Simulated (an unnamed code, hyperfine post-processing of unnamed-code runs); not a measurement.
# Hyperfine shifts in Na3FePCO7 (Bonshtedtite) from spin-polarised DFT, part 2 of 2

Aim: the shifts that the unpaired electrons of Fe give to the NMR lines of 31P, 23Na and 13C in Na3FePCO7 (Bonshtedtite) at 320 K.

DFT, PBEsol+U, plane-wave PAW, default files, collinear spin, scalar-relativistic.

So far. Step 2 (Saturated spin state): Spin density in the ac plane at fractional y = 0.250, with atoms of Fe and P and Na and O and C within 0.2 Å of it.

### 4. Cost against result

Spin transfer to the ligands hangs on how far the functional delocalises the open shell, so other levels show how much the fields depend on it.

Contact fields (T) with all moments parallel; times on 8 threads of Arm Neoverse V1, shared host.

| level | moment (μB) | time | P | Na(1) | Na(2) | C | O(1) | O(2) |
| --- | --- | --- | --- | --- | --- | --- | --- | --- |
| PBEsol +U Fe 4 eV | 8.00 | 45 s | 1.61 | 0.189 | -0.0432 | -0.179 | 0.125 | 3.67 |
| LDA +U Fe 4 eV | 8.00 | 34 s | 1.45 | 0.190 | -0.0456 | -0.214 | 0.123 | 3.60 |
| PBEsol +U Fe 5.3 eV | 8.00 | 38 s | 1.55 | 0.174 | -0.0366 | -0.155 | 0.111 | 3.36 |

### 5. Scaling to the paramagnet

The shift is δ = B · g μB (S + 1) / (3 k_B (T − Θ)) with g = 2; at 320 K and Θ = 0 K one tesla gives 4198 ppm. The anisotropy is a sum over point dipoles on the Fe ions, scaled alike; on atoms bound to Fe, spin in their own p shell adds an anisotropy that this leaves out.

| site | nucleus | δ_iso (ppm) | reduced anisotropy (ppm) | asymmetry |
| --- | --- | --- | --- | --- |
| P | 31P | 6750 | -777 | 0.72 |
| Na(1) | 23Na | 792 | 498 | 0.85 |
| Na(2) | 23Na | -181 | 645 | 0.46 |
| C | 13C | -752 | 1910 | 0.03 |
| O(1) | 17O | 525 | 653 | 0.21 |
| O(2) | 17O | 15400 | 3210 | 0.05 |
| O(3) | 17O | 12400 | 3530 | 0.21 |
| O(4) | 17O | 9570 | 2970 | 0.08 |
| O(5) | 17O | 7630 | 2410 | 0.21 |
| O(6) | 17O | 12900 | 2760 | 0.20 |

The reduced anisotropy is δ_zz − δ_iso, with zz the principal value farthest from δ_iso. The Weiss constant adds its own doubt: exchange couplings from semilocal functionals with a U can miss even their sign, and a Θ lower by 100 K would lower every shift by 24 %.

31P MAS at 7.05 T (121.6 MHz), 20 kHz, 320 K; contact and dipolar shift alone, no orbital or quadrupolar part; lines under 1.5 % of the strongest are left out. NMR lines, with heights relative to the strongest:

| position (ppm) | label | intensity |
| --- | --- | --- |
| 5762.4 | P -6 | 2.5 |
| 5926.8 | P -5 | 9.5 |
| 6091.2 | P -4 | 26 |
| 6255.7 | P -3 | 55 |
| 6420.1 | P -2 | 57 |
| 6584.6 | P -1 | 58 |
| 6749.0 | P centre | 84 |
| 6913.5 | P +1 | 100 |
| 7077.9 | P +2 | 83 |
| 7242.3 | P +3 | 46 |
| 7406.8 | P +4 | 18 |
| 7571.2 | P +5 | 4.6 |

23Na MAS at 7.05 T (79.4 MHz), 20 kHz, 320 K; contact and dipolar shift alone, no orbital or quadrupolar part; lines under 1.5 % of the strongest are left out. Lines of the NMR spectrum (strongest = 100):

| position (ppm) | label | intensity |
| --- | --- | --- |
| -936.5 | Na(2) -3 | 2.6 |
| -684.8 | Na(2) -2 | 14 |
| -433.0 | Na(2) -1 | 81 |
| -181.3 | Na(2) centre | 100 |
| 70.5 | Na(2) +1 | 44 |
| 288.6 | Na(1) -2 | 6.0 |
| 322.2 | Na(2) +2 | 26 |
| 540.4 | Na(1) -1 | 29 |
| 574.0 | Na(2) +3 | 5.5 |
| 792.1 | Na(1) centre | 67 |
| 1043.9 | Na(1) +1 | 25 |
| 1295.6 | Na(1) +2 | 7.4 |

### 6. A run that failed

One trial run was spoilt on purpose (a mesh with a zero or a mesh and a spacing).

input.yaml reads:

```yaml
crystal:
  lattice:
    - [5.137, 0.0, 0.0]
    - [0.0, 6.644, 0.0]
    - [-0.086131215, 0.0, 8.9075835901]
  atoms:
    - { symbol: Fe, position: [0.2786480988, 0.75, 0.1481220738], spin: 4.0 }
    - { symbol: Fe, position: [0.7213519012, 0.25, 0.8518779262], spin: 4.0 }
    - { symbol: P, position: [0.7967521435, 0.75, 0.9123101643] }
    - { symbol: P, position: [0.2032478565, 0.25, 0.0876898357] }
    - { symbol: Na, position: [0.7323428888, 0.75, 0.5815218182] }
    - { symbol: Na, position: [0.2676571112, 0.25, 0.4184781818] }
    - { symbol: Na, position: [0.2493597183, 0.502442597, 0.7651290042] }
    - { symbol: Na, position: [0.7506402817, 0.002442597, 0.2348709958] }
    - { symbol: Na, position: [0.7506402817, 0.497557403, 0.2348709958] }
    - { symbol: Na, position: [0.2493597183, 0.997557403, 0.7651290042] }
    - { symbol: O, position: [0.7916207444, 0.25, 0.4149498206] }
    - { symbol: O, position: [0.2083792556, 0.75, 0.5850501794] }
    - { symbol: O, position: [0.7204469978, 0.5629209102, 0.8159482479] }
    - { symbol: O, position: [0.2795530022, 0.0629209102, 0.1840517521] }
    - { symbol: O, position: [0.2795530022, 0.4370790898, 0.1840517521] }
    - { symbol: O, position: [0.7204469978, 0.9370790898, 0.8159482479] }
    - { symbol: O, position: [0.6602637003, 0.75, 0.0651798688] }
    - { symbol: O, position: [0.3397362997, 0.25, 0.9348201312] }
    - { symbol: O, position: [0.4484176555, 0.75, 0.3765034945] }
    - { symbol: O, position: [0.5515823445, 0.25, 0.6234965055] }
    - { symbol: O, position: [0.0152858455, 0.75, 0.3581500009] }
    - { symbol: O, position: [0.9847141545, 0.25, 0.6418499991] }
    - { symbol: O, position: [0.0967268262, 0.75, 0.937535423] }
    - { symbol: O, position: [0.9032731738, 0.25, 0.062464577] }
    - { symbol: C, position: [0.2236028007, 0.75, 0.4411724439] }
    - { symbol: C, position: [0.7763971993, 0.25, 0.5588275561] }
magnetization:
  spin_polarized: true
kpoints:
  mp_grid: { grid: [5, 4, 3], kspacing: 0.3 }
scf:
  lower_state_search: "off"
  occupations: { method: fermi_dirac, width: 0.02 }
  max_iter: 80
hamiltonian:
  xc: pbesol
  hubbard: [{ species: Fe, l: d, u_eff: 4 }]
output:
  efg:
    contact_densities: true
    quadrupole_moments_barn: { Na: 0.104, O: -0.02558 }
  forces: true
```

Command:

```
> dft run input.yaml --threads 8 --pin off --max-ram 16384MiB --backend cpu --events-out ev --progress --plain --runs-dir out
```

Output:

```text
Error: invalid value for `kpoints.mp_grid.kspacing`: mutually exclusive with `grid` — set one or the other
```

Run time: 0.13 s. Hardware: 8 threads of Arm Neoverse V1, shared host; peak memory 0.096 GiB.

The program refused it. It gives no fields.

### 7. Outcome

* spin of Fe: 2.00
* Weiss constant, mean field (rough, not used): -8 K
* 31P contact shift at 320 K, Θ = 0 K: 6750 ppm
* 23Na contact shift at 320 K, Θ = 0 K: 792, -181 ppm
* 13C contact shift at 320 K, Θ = 0 K: -752 ppm
* 17O contact shift at 320 K, Θ = 0 K: 525, 15400, 12400, 9570, 7630, 12900 ppm

What this shows: At 320 K the Fe moments shift 31P on P by 6750 ppm, 23Na on Na(1) by 792 ppm, 23Na on Na(2) by -181 ppm, 13C on C by -752 ppm, 17O on O(1) by 525 ppm and 17O on O(2) by 15400 ppm, scaled with a pure Curie law. No measured Weiss constant is at hand, and the one from single flips is too rough to scale with, so the shifts are given for a pure Curie law; each 30 K of Θ would move them by about 9 %. The calculated Θ of -8 K would multiply them by 0.97. Over the levels shown that keep the moment, the field at P runs from 1.45 T (LDA +U Fe 4 eV) to 1.61 T (PBEsol +U Fe 4 eV). The shift of Na(2) and C is negative: the spin density at the nucleus is opposite to the Fe moments, the mark of spin polarisation outweighing delocalisation. All this holds only well above the ordering temperature and the strongest exchange, neither of which is computed. The orbital (chemical) shift and the pseudocontact shift from g anisotropy are not included. The moment is taken as spin only; Fe in this state can carry an orbital part, which raises the real effective moment. For anions bound to the magnetic ion the point-dipole anisotropy lacks the spin in their own p orbitals, and their lines are broad and relax fast. On O(1) total and valence fields differ by over a quarter of the total (by up to 0.50 times the total); that core part hangs on the functional and on the program's treatment of the cores, and where it exceeds the total neither size nor sign of the shift is settled. The dipole sum is for a spherical crystallite; bulk susceptibility, which broadens real lines, and quadrupolar couplings are left out.

[Logs are printed without paths, hosts, clocks, repeated set-up lines and the standing remarks that a program may print on its own settings, such as how far it seeks lower states.]

[Hosts, paths, dates, database ids (printed as entryN), source tags and the programs' standing remarks are cut or masked in the printed files.]
